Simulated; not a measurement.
# The substitutional impurity P_H in MgH2 (Pbcn) at charge −2

Wanted: the geometry of P_H at charge −2 in MgH2 (Pbcn), and the states that it brings. We take a cell of 96 host atoms with 1 H taken out and 1 P put in.

Main program and level: unnamed code; plane-wave PAW DFT, PBEsol; relaxation and single points of a defect supercell at fixed charge in a uniform background.

**1. Starting point**

The cell holds 96 atoms: 32 Mg, 63 H and 1 P. Its edges and angles: a = 8.952 Å, b = 10.787 Å, c = 9.789 Å, α = 90.0°, β = 90.0°, γ = 90.0°. It derives from MgH2 (space group Pbcn). Nearest the centre at fractional (0.635, 0.447, 0.539): P68 at 0.00 Å, Mg62 at 1.90 Å, Mg49 at 1.94 Å, Mg87 at 1.99 Å, H81 at 2.48 Å, H65 at 2.65 Å, H96 at 2.70 Å, H84 at 2.70 Å. The cell carries charge −2.

The host's dielectric constants go in as inputs: (4.23, 4.33, 4.34) for the electrons alone, (11.82, 11.40, 11.83) with the ions, from a response run on this crystal (DFPT, PBEsol) at that run's own cell.

The cell's shortest repeat is 9.0 Å.

**2. Relaxation, PBEsol**

Each atom starts 0.05 Å or so off its site in a random direction. Forces are taken at one point at (¼, ¼, ¼). The cell holds 2 electrons more than the neutral one, with a uniform background that keeps it neutral on the whole.

Input file qm2.relax/input.yaml:

```yaml
crystal:
  lattice:
    - [8.95206302, 0.0, 0.0]
    - [0.0, 10.78733776, 0.0]
    - [0.0, 0.0, 9.78929049]
  atoms:
    - { symbol: Mg, position: [0.25, 0.41523406, 0.375] }
    - { symbol: Mg, position: [0.0, 0.33476594, 0.125] }
[... 1 atom line left out ...]
    - { symbol: Mg, position: [0.0, 0.16523406, 0.375] }
    - { symbol: H, position: [0.36499793, 0.4469636, 0.21055013] }
[... 1 atom line left out ...]
    - { symbol: H, position: [0.38500207, 0.3030364, 0.46055013] }
[... 3 atom lines left out ...]
    - { symbol: H, position: [0.38500207, 0.1969636, 0.21055013] }
[... 2 atom lines left out ...]
    - { symbol: Mg, position: [0.0, 0.33476594, 0.625] }
[... 2 atom lines left out ...]
    - { symbol: H, position: [0.36499793, 0.4469636, 0.71055013] }
[... 2 atom lines left out ...]
    - { symbol: H, position: [0.13500207, 0.4469636, 0.53944987] }
[... 2 atom lines left out ...]
    - { symbol: H, position: [0.38500207, 0.1969636, 0.71055013] }
[... 4 atom lines left out ...]
    - { symbol: Mg, position: [0.0, 0.66523406, 0.375] }
[... 2 atom lines left out ...]
    - { symbol: H, position: [0.38500207, 0.8030364, 0.46055013] }
[... 1 atom line left out ...]
    - { symbol: H, position: [0.36499793, 0.5530364, 0.46055013] }
[... 1 atom line left out ...]
    - { symbol: H, position: [0.38500207, 0.6969636, 0.21055013] }
[... 3 atom lines left out ...]
    - { symbol: Mg, position: [0.25, 0.58476594, 0.625] }
[... 7 atom lines left out ...]
    - { symbol: H, position: [0.38500207, 0.6969636, 0.71055013] }
[... 1 atom line left out ...]
    - { symbol: Mg, position: [0.75, 0.41523406, 0.375] }
    - { symbol: Mg, position: [0.5, 0.33476594, 0.125] }
[... 1 atom line left out ...]
    - { symbol: Mg, position: [0.5, 0.16523406, 0.375] }
    - { symbol: H, position: [0.86499793, 0.4469636, 0.21055013] }
    - { symbol: H, position: [0.61499793, 0.3030364, 0.28944987] }
    - { symbol: H, position: [0.88500207, 0.3030364, 0.46055013] }
[... 5 atom lines left out ...]
    - { symbol: Mg, position: [0.75, 0.41523406, 0.875] }
    - { symbol: Mg, position: [0.5, 0.33476594, 0.625] }
    - { symbol: Mg, position: [0.75, 0.08476594, 0.625] }
    - { symbol: Mg, position: [0.5, 0.16523406, 0.875] }
    - { symbol: H, position: [0.86499793, 0.4469636, 0.71055013] }
    - { symbol: H, position: [0.61499793, 0.3030364, 0.78944987] }
[... 1 atom line left out ...]
    - { symbol: P, position: [0.63500207, 0.4469636, 0.53944987] }
[... 1 atom line left out ...]
    - { symbol: H, position: [0.61499793, 0.1969636, 0.53944987] }
    - { symbol: H, position: [0.88500207, 0.1969636, 0.71055013] }
[... 3 atom lines left out ...]
    - { symbol: Mg, position: [0.75, 0.58476594, 0.125] }
    - { symbol: Mg, position: [0.5, 0.66523406, 0.375] }
[... 1 atom line left out ...]
    - { symbol: H, position: [0.61499793, 0.8030364, 0.28944987] }
    - { symbol: H, position: [0.88500207, 0.8030364, 0.46055013] }
[... 1 atom line left out ...]
    - { symbol: H, position: [0.86499793, 0.5530364, 0.46055013] }
[... 1 atom line left out ...]
    - { symbol: H, position: [0.88500207, 0.6969636, 0.21055013] }
    - { symbol: H, position: [0.63500207, 0.5530364, 0.28944987] }
[... 1 atom line left out ...]
    - { symbol: Mg, position: [0.5, 0.83476594, 0.625] }
    - { symbol: Mg, position: [0.75, 0.58476594, 0.625] }
    - { symbol: Mg, position: [0.5, 0.66523406, 0.875] }
[... 1 atom line left out ...]
    - { symbol: H, position: [0.61499793, 0.8030364, 0.78944987] }
[... 2 atom lines left out ...]
    - { symbol: H, position: [0.86499793, 0.5530364, 0.96055013] }
    - { symbol: H, position: [0.61499793, 0.6969636, 0.53944987] }
    - { symbol: H, position: [0.88500207, 0.6969636, 0.71055013] }
    - { symbol: H, position: [0.63500207, 0.5530364, 0.78944987] }
  host:
    repeats: [2, 2, 2]
    atoms:
      - { symbol: Mg, position: [0.5, 0.83046813, 0.75] }
      - { symbol: Mg, position: [0.0, 0.66953187, 0.25] }
      # ... 10 more atoms of the perfect host
total_charge: -2
basis:
  ecutwfc: 420
  xc_grid: 2
hamiltonian:
  xc: pbesol
kpoints:
  mp_grid: { grid: [1, 1, 1], shift: [0.25, 0.25, 0.25] }
scf:
  occupations: { method: fixed }
  max_iter: 60
output:
  forces: true
  charged_corrections:
    epsilon: [4.23, 4.33, 4.34]
    static_epsilon: [11.82, 11.4, 11.83]
    defect_position: [0.635002, 0.446964, 0.53945]
relax:
  f_tol: 0.02
  max_steps: 80
  random_displacement: { amplitude: 0.05, seed: 7049 }
checkpoint:
  write: "../qm2.relax.run"
  compress: false
  write_wavefunctions: true
  write_every: 100000
```

Command:

```sh
dft run input.yaml --threads 4 --pin off --max-ram 7536MiB --backend cpu --events-out ev --progress --plain --runs-dir out
```

Numbers of over 12 decimals in the logs are rounded to 6 here.

Output:

```text
[... repeated set-up lines and file paths are left out, and long positions are rounded to six places ...]
Engine: dft, aarch64-unknown-linux-gnu
Pseudopotentials: kind: paw
Pseudopotential: Mg, paw, valence charge 10, recommended cutoff 420 eV (normal), Mg.paw
Pseudopotential: H, paw, valence charge 1, recommended cutoff 420 eV (normal), H.paw
Pseudopotential: P, paw, valence charge 5, recommended cutoff 420 eV (normal), P.paw
Functional definition: PBEsol
  exchange = pbesol_x
  correlation = pbesol_c
Crystal: 96 atoms, lattice volume = 945.341 Å³
Basis set: ecut = 420 eV, 18469 PW (Γ), exchange–correlation on 120×150×144 points (8 copies of the dense FFT grid, shifted against one another)
Bands: 291, of which v1, the nominal top of the filled ones, is band 195 counted from 1 (194 counted from 0)
Symmetry: 1 space group operations
k-points: 1
Non-local potential: Mg, projectors of the file, l = 0: 3, l = 1: 2, l = 2: 1
Non-local potential: H, projectors of the file, l = 0: 2, l = 1: 1
Non-local potential: P, projectors of the file, l = 0: 2, l = 1: 2, l = 2: 2
PAW form: soft (Blöchl's): semilocal exchange-correlation on the pseudo side does not see the compensation charge
PAW frozen core: Mg, regenerated for the run's functional, and the local potential with it (the file was generated under x = pbe(κ = 0.804, μ = 0.219515), c = pbe(β = 0.066725))
PAW frozen core: P, regenerated for the run's functional, and the local potential with it (the file was generated under x = pbe(κ = 0.804, μ = 0.219515), c = pbe(β = 0.066725))
PAW one-centre angular grid: Mg, 110 points (default); XC on 64 Gauss nodes
PAW one-centre angular grid: H, 110 points (default); XC on 64 Gauss nodes
PAW one-centre angular grid: P, 110 points (default); XC on 64 Gauss nodes
Initial density: superposition of atomic densities (neutral atoms scaled as one to the charged cell's electrons: chi_scale 0, normalization atom), corrected by the library's trained network
Initial wavefunctions: pseudopotential atomic-orbital guess
Functional: x = pbesol(κ = 0.804, μ = 0.123457), c = pbesol(β = 0.046)
SCF iter   1: F=—  HF=-62912.611957 eV  |F-HF|=—  |Δ(HF+E_count)|=         —  Δρ=1.65e-2  dr2=3.36e0  ethr=1.77e-3  ⟨swp⟩=6.0  Hψ=846  notcnv=0  defer=94
preconditioner: auto → Resta (q_TF=auto, 2.354 Å⁻¹)  ε∞=2.7  [insulator: Δε(μ)=2.164 eV  Ē_g=10.824 eV  n_scr=208 (ndim 8)  ℏωp=14.0 eV  f_vac=0.000  ε∞_Penn≈2.7]
SCF iter   2: F=—  HF=-62911.536427 eV  |F-HF|=—  |Δ(HF+E_count)|=    1.08e0  Δρ=7.34e-3  dr2=4.19e-1  ethr=8.62e-4  ⟨swp⟩=4.0  Hψ=374  notcnv=0  defer=94
SCF iter   3: F=—  HF=-62911.403722 eV  |F-HF|=—  |Δ(HF+E_count)|=   1.33e-1  Δρ=2.32e-3  dr2=6.07e-2  ethr=1.08e-4  ⟨swp⟩=3.0  Hψ=369  notcnv=0  defer=94
SCF iter   4: F=—  HF=-62911.388461 eV  |F-HF|=—  |Δ(HF+E_count)|=   1.53e-2  Δρ=4.22e-4  dr2=3.29e-3  ethr=1.56e-5  ⟨swp⟩=3.0  Hψ=272  notcnv=0  defer=94
SCF iter   5: F=—  HF=-62911.388188 eV  |F-HF|=—  |Δ(HF+E_count)|=   2.73e-4  Δρ=1.33e-4  dr2=1.95e-4  ethr=8.43e-7  ⟨swp⟩=3.0  Hψ=360  notcnv=0  defer=94
SCF iter   6: F=—  HF=-62911.388223 eV  |F-HF|=—  |Δ(HF+E_count)|=   3.56e-5  Δρ=2.45e-5  dr2=1.22e-5  ethr=5.00e-8  ⟨swp⟩=3.0  Hψ=368  notcnv=0  defer=94
SCF iter   7: F=-62911.388223 eV  HF=-62911.388223 eV  |F-HF|=1.51e-7  |Δ(HF+E_count)|=   5.16e-8  Δρ=6.36e-6  dr2=6.01e-7  ethr=2.56e-9  ⟨swp⟩=6.0  Hψ=724  notcnv=0
SCF 1 converged in 7 iterations: F = -62911.388223 eV  dr2 = 6.01e-7
  greatest PAW one-centre occupation: 1.001 electrons in one spin orbital (limit 2), on the Mg atom at site 61 (counted from 0), in its partial waves of l = 1
relax step   1: F+E_penalty+E_count = -62911.38822316 eV  Δ(F+E_penalty+E_count) = +0.000e0 eV  max|allowed force component| = 5.677e0 eV/Å  Δτ_max = 0.0000 Å  (7 SCF iters, dr2 threshold 1.00e-5 eV, accepted)
[... the SCF cycles and remarks between the steps are left out from here to the last step ...]
relax step   2: F+E_penalty+E_count = -62914.51893194 eV  Δ(F+E_penalty+E_count) = -3.131e0 eV  max|allowed force component| = 2.107e0 eV/Å  Δτ_max = 0.1948 Å  (5 SCF iters, dr2 threshold 1.00e-4 eV, accepted)
relax step   3: F+E_penalty+E_count = -62916.34963261 eV  Δ(F+E_penalty+E_count) = -1.831e0 eV  max|allowed force component| = 7.865e-1 eV/Å  Δτ_max = 0.1949 Å  (5 SCF iters, dr2 threshold 1.00e-4 eV, accepted)
relax step   4: F+E_penalty+E_count = -62916.93563237 eV  Δ(F+E_penalty+E_count) = -5.860e-1 eV  max|allowed force component| = 4.303e-1 eV/Å  Δτ_max = 0.1914 Å  (5 SCF iters, dr2 threshold 8.52e-5 eV, accepted)
relax step   5: F+E_penalty+E_count = -62917.21088190 eV  Δ(F+E_penalty+E_count) = -2.752e-1 eV  max|allowed force component| = 3.607e-1 eV/Å  Δτ_max = 0.1928 Å  (5 SCF iters, dr2 threshold 2.58e-5 eV, accepted)
relax step   6: F+E_penalty+E_count = -62917.45580966 eV  Δ(F+E_penalty+E_count) = -2.449e-1 eV  max|allowed force component| = 3.269e-1 eV/Å  Δτ_max = 0.2000 Å  (5 SCF iters, dr2 threshold 3.90e-5 eV, accepted)
relax step   7: F+E_penalty+E_count = -62917.67424517 eV  Δ(F+E_penalty+E_count) = -2.184e-1 eV  max|allowed force component| = 2.435e-1 eV/Å  Δτ_max = 0.1956 Å  (5 SCF iters, dr2 threshold 7.51e-5 eV, accepted)
relax step   8: F+E_penalty+E_count = -62917.80449316 eV  Δ(F+E_penalty+E_count) = -1.302e-1 eV  max|allowed force component| = 1.320e-1 eV/Å  Δτ_max = 0.2000 Å  (5 SCF iters, dr2 threshold 3.29e-5 eV, accepted)
relax step   9: F+E_penalty+E_count = -62917.82744943 eV  Δ(F+E_penalty+E_count) = -2.296e-2 eV  max|allowed force component| = 3.978e-2 eV/Å  Δτ_max = 0.1071 Å  (5 SCF iters, dr2 threshold 5.12e-6 eV, accepted)
relax step  10: F+E_penalty+E_count = -62917.82850774 eV  Δ(F+E_penalty+E_count) = -1.058e-3 eV  max|allowed force component| = 2.840e-2 eV/Å  Δτ_max = 0.0220 Å  (5 SCF iters, accepted)
SCF iter   1: F=—  HF=-62917.829438 eV  |F-HF|=—  |Δ(HF+E_count)|=         —  Δρ=4.09e-4  dr2=1.34e-3  ethr=3.18e-6  ⟨swp⟩=5.0  Hψ=431  notcnv=0  defer=94
SCF iter   2: F=—  HF=-62917.829154 eV  |F-HF|=—  |Δ(HF+E_count)|=   2.83e-4  Δρ=2.15e-4  dr2=3.72e-4  ethr=3.43e-7  ⟨swp⟩=2.0  Hψ=301  notcnv=0  defer=94
SCF iter   3: F=—  HF=-62917.829056 eV  |F-HF|=—  |Δ(HF+E_count)|=   9.83e-5  Δρ=1.59e-5  dr2=2.18e-6  ethr=9.54e-8  ⟨swp⟩=2.0  Hψ=342  notcnv=0  defer=92
SCF iter   4: F=—  HF=-62917.828978 eV  |F-HF|=—  |Δ(HF+E_count)|=   7.76e-5  Δρ=4.34e-6  dr2=2.02e-7  ethr=2.56e-11  ⟨swp⟩=5.0  Hψ=883  notcnv=0
SCF iter   5: F=-62917.828978 eV  HF=-62917.828978 eV  |F-HF|=3.89e-9  |Δ(HF+E_count)|=   2.66e-8  Δρ=8.83e-7  dr2=1.21e-8  ethr=2.56e-11  ⟨swp⟩=5.0  Hψ=755  notcnv=0
SCF 11 converged in 5 iterations: F = -62917.828978 eV  dr2 = 1.21e-8
relax step  11: F+E_penalty+E_count = -62917.82897815 eV  Δ(F+E_penalty+E_count) = -4.704e-4 eV  max|allowed force component| = 8.316e-3 eV/Å  Δτ_max = 0.0097 Å  (5 SCF iters, accepted)
NSCF: frozen V_eff on 1 k-points
the band table was solved once a step of the walk had ended and its energy, with any forces and stress, was formed, with the checks that follow a solve (1364 applications of the Hamiltonian). They found nothing against the state; [...]
SCF converged after 5 iterations
Free energy (F): -62917.828978 eV
Harris-Foulkes:  -62917.828978 eV  (|F-HF|=3.89e-9)
Internal energy: -62917.828978 eV  (E = F + TS)
E sigma→0 (E₀):  -62917.828978 eV
Fermi energy:    3.856796 eV
--- Per-component energies (eV) ---
  E_band       = -11802.335544
  E_kinetic    = 3392.528215
  E_local      = -54434.466484  (includes V_loc(G=0)·N_el)
  E_nonlocal   = 3190.927857
  E_hartree    = 19477.317010
  E_xc         = -1568.052995
  E_vxc        = -2019.700954  (∫ρ·V_xc dr)
  E_paw        = -9575.309335  (= ΣΔE_a)
  E_vpaw       = -886.180658  (= ΣTr[D̂ρ^β])
  E_aug_tail   = -0.077119  (compensation charges beyond the density's cutoff)
  E_ewald      = -23402.625815
  E_core_change = 1.929689  (= ΣΔE_core)
  E_smearing   = -0.000000  (= −TS)
  E_closure    = -0.000000  (closes the sum)
  E_deformation_potential = -21.146055  (in the stress; not in F)
  Σ components = -62917.828978   (vs F -62917.828978, Δ=0.00e0)
--- Forces (eV/Å), atoms counted from 1 ---
  atom   1  Mg     0.00285658    -0.00665958     0.00225333
  atom   2  Mg    -0.00158598     0.00238294     0.00265252
  [... 46 atoms left out ...]
  atom  49  Mg     0.00013222     0.00202820    -0.00285328
  [... 12 atoms left out ...]
  atom  62  Mg    -0.00084103     0.00073360    -0.00166344
  [... 2 atoms left out ...]
  atom  65  H     -0.00099553    -0.00120504     0.00087815
  [... 2 atoms left out ...]
  atom  68  P      0.00252353     0.00831594    -0.00315524
  [... 1 atom left out ...]
  atom  70  H      0.00229384    -0.00023641     0.00210517
  [... 10 atoms left out ...]
  atom  81  H      0.00073315    -0.00518258    -0.00266060
  [... 2 atoms left out ...]
  atom  84  H     -0.00329348     0.00210698     0.00689392
  [... 2 atoms left out ...]
  atom  87  Mg    -0.00036280     0.00168664    -0.00320782
  [... 6 atoms left out ...]
  atom  94  H      0.00009338    -0.00223022     0.00301809
  [... 1 atom left out ...]
  atom  96  H      0.00187507     0.00156955     0.00159636
  max |Σ_I F_I| component: 1.72e-5 eV/Å
--- Charged-cell corrections in eV (Makov–Payne, q = -2.000 e, ε = [11.820, 11.400, 11.830]) ---
  F (periodic)     = -62917.828978  (uncorrected; the corrections below are reported, never added to it)
  E_corr1          = +0.705005  (monopole, q²α_M/2ε̄L, of the cell on which ε is isotropic)
  F Makov-Payne    = -62917.123973  (F + E_corr1; no measured alignment; for a localised charge, not one spread in a band: unchecked)
  no potential alignment in this run, which stands beside a crystal: run the host's input off dft write-host-input, and read the two finished runs by dft place-levels (neither reads a slab, a wire or a sheet, whose cell leaves a vacuum)
--- Band table (eV) ---
  k-point 0: bands = ["-71.1342", "-71.0977", "-71.0975", "-71.0934", [... 283 left out ...] "13.3055", "13.3522", "13.4517", "13.5733"]
--- Relaxed structure (11 steps of the walk, 11 accepted, 0 SCFs on fresh bases) ---
  F+E_penalty+E_count = -62917.82897815 eV   max|allowed force component| = 8.316e-3 eV/Å
  atoms:
    - { symbol: Mg, position: [0.279571, 0.411768, 0.383421] }
    - { symbol: Mg, position: [0.007363, 0.343094, 0.135617] }
    [... 46 atoms left out ...]
    - { symbol: Mg, position: [0.740035, 0.426741, 0.366708] }
    [... 12 atoms left out ...]
    - { symbol: Mg, position: [0.475458, 0.310764, 0.641323] }
    [... 2 atoms left out ...]
    - { symbol: H, position: [0.860731, 0.452004, 0.702964] }
    [... 2 atoms left out ...]
    - { symbol: P, position: [0.529900, 0.491420, 0.514874] }
    [... 1 atom left out ...]
    - { symbol: H, position: [0.608914, 0.194717, 0.544423] }
    [... 10 atoms left out ...]
    - { symbol: H, position: [0.872150, 0.557193, 0.457679] }
    [... 2 atoms left out ...]
    - { symbol: H, position: [0.633142, 0.560975, 0.252982] }
    [... 2 atoms left out ...]
    - { symbol: Mg, position: [0.744576, 0.601705, 0.620098] }
    [... 6 atoms left out ...]
    - { symbol: H, position: [0.658015, 0.746693, 0.527536] }
    [... 1 atom left out ...]
    - { symbol: H, position: [0.652406, 0.567434, 0.801559] }
```

Run time: 1.7 min. Hardware: 4 threads of Arm Neoverse V1, shared host; peak memory 1.7 GiB; 6.5 min of CPU time.

Step by step:

```csv
step,energy less that of the first step (eV),largest force component (eV/Å)
1,0.0000,5.6773
2,-3.1307,2.1068
3,-4.9614,0.7865
4,-5.5474,0.4303
5,-5.8227,0.3607
6,-6.0676,0.3269
7,-6.2860,0.2435
8,-6.4163,0.1320
9,-6.4392,0.0398
10,-6.4403,0.0284
11,-6.4408,0.0083
```

The atoms that moved most (Å, from the sites as typed, ahead of the random displacement):

```csv
atom,dx,dy,dz,length
H33,-0.874,0.507,-0.605,1.177
P68,-0.940,0.481,-0.240,1.083
H94,0.385,0.538,-0.116,0.672
H36,-0.375,-0.304,-0.373,0.610
H7,-0.316,-0.484,0.140,0.594
Mg28,0.326,-0.177,0.064,0.376
Mg62,-0.219,-0.258,0.160,0.375
H84,-0.016,0.087,-0.356,0.367
```

The largest force component ends at 0.0083 eV/Å, within the tolerance of 0.02 eV/Å. The energy fell by 6.44 eV, counted from the randomly displaced start.

Neighbours of P68 at the end:

```csv
atom,distance (Å)
Mg62,2.360
Mg76,2.419
Mg49,2.476
Mg87,2.484
Mg39,2.648
Mg1,2.723
H17,2.738
H84,2.827
H33,2.861
```

(Part 1 of 2 ends here.)

[Logs are printed without paths, hosts, clocks, repeated set-up lines and the standing remarks that a program may print on its own settings, such as how far it seeks lower states.]

[Hosts, paths, dates, database ids (printed as entryN), source tags and the programs' standing remarks are cut or masked in the printed files.]

[A defect's name tells the site on which it was built; relaxed atoms can leave that site.]

[For some hosts the program warned that the k-mesh of the response run may be too coarse for force constants and the static dielectric constant; such warnings are not shown here.]
